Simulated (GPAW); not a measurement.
# Se K-edge XANES of Cu2Se (Berzelianite, F-43m), part 2 of 2

Aim: the dependence of the Se K near-edge features of Cu2Se (Berzelianite, F-43m) on volume.

GPAW 26.7.0; X-ray absorption from dipole matrix elements to empty bands, plane-wave PAW PBE.

So far. Step 6 (Spectrum with XCH, Se atom 1): Against the first run the r.m.s. difference is 7 %. The highest intensity below 24 eV stays at 4.0 eV. Step 8 (Spectrum with XCH, Se atom 1): The scaled spectrum changes by 2 % r.m.s. The highest intensity below 24 eV stays at 4.0 eV.

The database entry behind the starting cell is an old determination (1945), so it need not match the best structure at ambient conditions.

**10. Spectrum with XCH, Se atom 1**

Changed against the first core-hole run: volume scale from 1 to 1.03.

xas.py

```python
import numpy as np
from ase import Atoms
from ase.parallel import parprint, paropen
from gpaw import GPAW, PW, FermiDirac, Mixer, MixerDif, setup_paths
from gpaw.test import gen
setup_paths.insert(0, '.')
gen('Se', name='fch1s', xcname='PBE', corehole=(1, 0, 1), write_xml=True)
from gpaw.mpi import world
world.barrier()

atoms = Atoms('Se4Cu8',
    cell=[[0, 0, 5.89782554],
     [5.89782554, 0, 0],
     [0, 5.89782554, 0]],
    scaled_positions=[[0, 0, 0],
     [0, 0.5, 0.5],
     [0.5, 0.5, 0],
     [0.5, 0, 0.5],
     [0.5, 0.5, 0.5],
     [0.5, 0, 0],
     [0, 0, 0.5],
     [0, 0.5, 0],
     [0.75, 0.75, 0.75],
     [0.75, 0.25, 0.25],
     [0.25, 0.25, 0.75],
     [0.25, 0.75, 0.25]],
    pbc=True)
atoms.calc = calc = GPAW(legacy_gpaw=True, mode=PW(430), xc='PBE', setups={0: 'fch1s'},
    kpts={'size': (4, 4, 4), 'gamma': True}, occupations=FermiDirac(0.1),
    charge=-1, mixer=Mixer(0.1, 5, 50), maxiter=150,
    convergence={'density': 0.0001}, txt='scf.txt')
energy = atoms.get_potential_energy() + calc.get_reference_energy()
ef = calc.get_fermi_level()
out = dict(energy=energy, fermi=ef, forces=atoms.get_forces().tolist())
parprint(f'all-electron energy {energy:.4f} eV, Fermi level {ef:.4f} eV')
ev = np.array([[calc.get_eigenvalues(k, s) for k in range(len(calc.get_ibz_k_points()))] for s in range(calc.get_number_of_spins())])
out['homo'], out['lumo'], out['counts'] = ev[ev < ef].max(), ev[ev > ef].min(), sorted(set((ev < ef).sum((0, 2)).tolist()))
out['filled'] = (ev[:, 0] < ef).sum(1).tolist()

from ase.units import Ha
from gpaw.xas import dipole_matrix_elements
nb = int(calc.get_number_of_electrons() / 2) + 125
top, nb = nb, nb + 8 + nb // 12
nscf = calc.fixed_density(kpts={'size': (5, 5, 5), 'gamma': True}, nbands=nb,
    convergence={'bands': top, 'eigenstates': 1e-5}, maxiter=60, txt='nscf.txt')
cell = atoms.cell.array
ops = [cell.T @ U.T @ np.linalg.inv(cell.T) for U in nscf.wfs.kd.symmetry.op_scc]
E = np.arange(-6, 34, 0.1)
fwhm = np.interp(E, [4, 25], [2.33, 3.5])
Y, X, zero, highest = 0, 0, 1e9, 1e9
for spin in range(nscf.get_number_of_spins()):
    wfs = nscf.wfs
    A = dipole_matrix_elements(wfs.setups[0])
    eps = np.zeros((wfs.kd.nibzkpts, nb))
    d = np.zeros((3, A.shape[1], wfs.kd.nibzkpts, nb), complex)
    for kpt in wfs.kpt_u:
        if kpt.s == spin and 0 in kpt.P_ani:
            eps[kpt.k] = kpt.eps_n * Ha
            d[:, :, kpt.k] = (kpt.weight * wfs.nspins / 2) ** 0.5 * np.inner(A, kpt.P_ani[0])
    world.sum(eps)
    world.sum(d)
    T = np.einsum('amkn,bmkn->abkn', d, d.conj()).real
    T = sum(np.einsum('ai,ijkn,bj->abkn', R, T, R) for R in ops) / len(ops)
    empty = eps > ef
    zero, highest = min(zero, eps[empty].min()), min(highest, eps[:, top - 1].min())
    lines = [(eps, T, empty)] if spin == 0 else lines + [(eps, T, empty)]
for eps, T, empty in lines:
    f = np.einsum('aakn->akn', T).reshape(3, -1)
    x = eps.ravel() - zero
    w = np.interp(x, E, fwhm) / 2.35482
    g = np.exp(-0.5 * ((E[:, None] - x) / w) ** 2) / (w * (2 * np.pi) ** 0.5)
    Y = Y + (f * empty.ravel()) @ g.T
    X = X + (f * ~empty.ravel()) @ g.T
out.update(E=E.round(2).tolist(), xas=Y.tolist(), xes=X.tolist(), zero=zero, valid=highest - zero, nk=len(eps), nb=nb)
for i in range(0, len(E), 10):
    parprint(f'{E[i]:7.2f}', *(f'{v:10.3e}' for v in Y[:, i]))
import json
with paropen('out.json', 'w') as f:
    json.dump(out, f)
```

The run is started by

```sh
OMP_NUM_THREADS=1 mpirun -n 2 gpaw python xas.py
```

Elapsed: 2.6 min, on 2 MPI ranks of Arm Neoverse V1, shared host; peak memory 0.41 GiB; 5.2 min of CPU time.

```
E (eV)  first run  this run
  -2.0       0.03      0.03
  -1.0       0.20      0.21
   0.0       0.62      0.63
   1.0       1.02      1.04
   2.0       1.40      1.42
   3.0       1.84      1.85
   4.0       2.04      2.02
   5.0       1.81      1.78
   6.0       1.38      1.33
   7.0       0.86      0.81
   8.0       0.49      0.46
   9.0       0.38      0.38
  10.0       0.46      0.48
  11.0       0.63      0.66
  12.0       0.82      0.84
  13.0       0.93      0.94
  14.0       0.98      0.99
  15.0       0.97      0.96
  16.0       0.87      0.85
  17.0       0.77      0.76
  18.0       0.74      0.76
  19.0       0.78      0.81
  20.0       0.87      0.90
  21.0       0.95      0.98
  22.0       0.99      1.00
  23.0       1.00      1.00
  24.0       1.00      0.99
  25.0       0.97      0.96
  26.0       0.93      0.92
  27.0       0.91      0.93
  28.0       0.96      1.00
  29.0       1.03      1.05
  30.0       1.04      1.01
  31.0       0.97      0.94
  32.0       0.91      0.90
```

Against the first run the r.m.s. difference is 2 %. The highest intensity below 24 eV goes from 4.0 eV (2.04) to 3.8 eV (2.02).

The photon energy of the zero moves by -0.10 eV.

**11. The volumes side by side**

```
volume  nearest distance (Å)  shift of the zero (eV)  maximum 1 (eV above own zero)  maximum 2 (eV above own zero)  maximum 3 (eV above own zero)
  0.91                 2.451                   +0.35                            4.0                           15.2                           24.8
  0.97                 2.503                   +0.11                            4.0                           14.6                           23.8
     1                 2.529                   +0.00                            4.0                           14.4                           23.4
  1.03                 2.554                   -0.10                            3.8                           14.2                           23.0
```

The curves, each shifted by its zero's change so that they share one photon-energy axis, counted from the zero at V × 1:

```
E (eV)  V × 0.91  V × 0.97  V × 1  V × 1.03
  -2.0      0.01      0.02   0.03      0.04
  -1.0      0.09      0.17   0.20      0.25
   0.0      0.41      0.56   0.62      0.68
   1.0      0.83      0.97   1.02      1.08
   2.0      1.20      1.34   1.40      1.47
   3.0      1.66      1.79   1.84      1.88
   4.0      2.02      2.05   2.04      2.01
   5.0      1.98      1.88   1.81      1.74
   6.0      1.65      1.47   1.38      1.28
   7.0      1.19      0.97   0.86      0.77
   8.0      0.72      0.55   0.49      0.44
   9.0      0.44      0.39   0.38      0.39
  10.0      0.39      0.43   0.46      0.50
  11.0      0.49      0.58   0.63      0.68
  12.0      0.67      0.77   0.82      0.86
  13.0      0.83      0.90   0.93      0.95
  14.0      0.91      0.96   0.98      0.99
  15.0      0.96      0.98   0.97      0.95
  16.0      0.96      0.90   0.87      0.84
  17.0      0.85      0.78   0.77      0.76
  18.0      0.75      0.74   0.74      0.76
  19.0      0.72      0.75   0.78      0.82
  20.0      0.74      0.82   0.87      0.91
  21.0      0.81      0.91   0.95      0.98
  22.0      0.90      0.98   0.99      1.00
  23.0      0.97      1.00   1.00      1.00
  24.0      1.00      1.00   1.00      0.99
  25.0      1.01      0.99   0.97      0.95
  26.0      1.00      0.95   0.93      0.92
  27.0      0.95      0.90   0.91      0.94
  28.0      0.90      0.91   0.96      1.01
  29.0      0.89      0.99   1.03      1.05
  30.0      0.95      1.04   1.04      1.01
  31.0      1.03      1.02   0.97      0.93
```

**12. Outcome**

```json
{
 "absorber and edge": "Se K, atom 1 of the ground-state input (counted from 1)",
 "surroundings": "4 Cu at 2.53 Å and 6 Cu at 2.92 Å (10-fold, site symmetry -43m)",
 "highest intensity below 24 eV": "4.0 eV above the zero, height 2.04"
}
```

**Reading.** From V × 0.91 to V × 1.03 the nearest distance grows by 0.103 Å and the zero moves by -0.45 eV. Above their own zero, the maxima move from 4.0 to 3.8 eV, from 15.2 to 14.2 eV and from 24.8 to 23.0 eV. The one highest in energy moves most, in the direction that the rule ΔE·R² ≈ constant for scattering resonances gives. The Se K edge of atom 1, with 4 Cu at 2.53 Å and 6 Cu at 2.92 Å (10-fold, site symmetry -43m), has its highest intensity of the first 24 eV at 4.0 eV above the zero, 2.0 times the mean level of the first 20 eV (Gaussian full width 2.33 eV up to 4 eV, rising linearly to 3.5 eV at 25 eV). The script folds with a Gaussian, whereas the core hole's own line is a Lorentzian, so the onset is too steep and the first peak too high. The unit cell's mesh shows no gap over 0.35 eV. That is right for a metallic compound; for a small-gap or correlated insulator it would be the fault of the functional or of the assumed magnetic order, and the hole would be screened too well. The holes are only 5.8 Å apart, so the shape is probably not converged with cell size; no larger cell was run here. Lifetime broadening is put in by hand, and intensities beyond about 20 eV depend on it and on the partial waves. The structure is a published determination, not relaxed.

[Logs are printed without paths, hosts, clocks, repeated set-up lines and the standing remarks that a program may print on its own settings, such as how far it seeks lower states.]

[Hosts, paths, dates, database ids (printed as entryN), source tags and the programs' standing remarks are cut or masked in the printed files.]

[Lists of maxima count a maximum above −3 eV only where it reaches 4 % of the highest in the window and stands out from its surroundings by 2 % of it (1.5 % where it reaches 55 %); shoulders and weaker maxima are passed over, and of the rest the first, up to two pre-edge ones and the few strongest are named.]
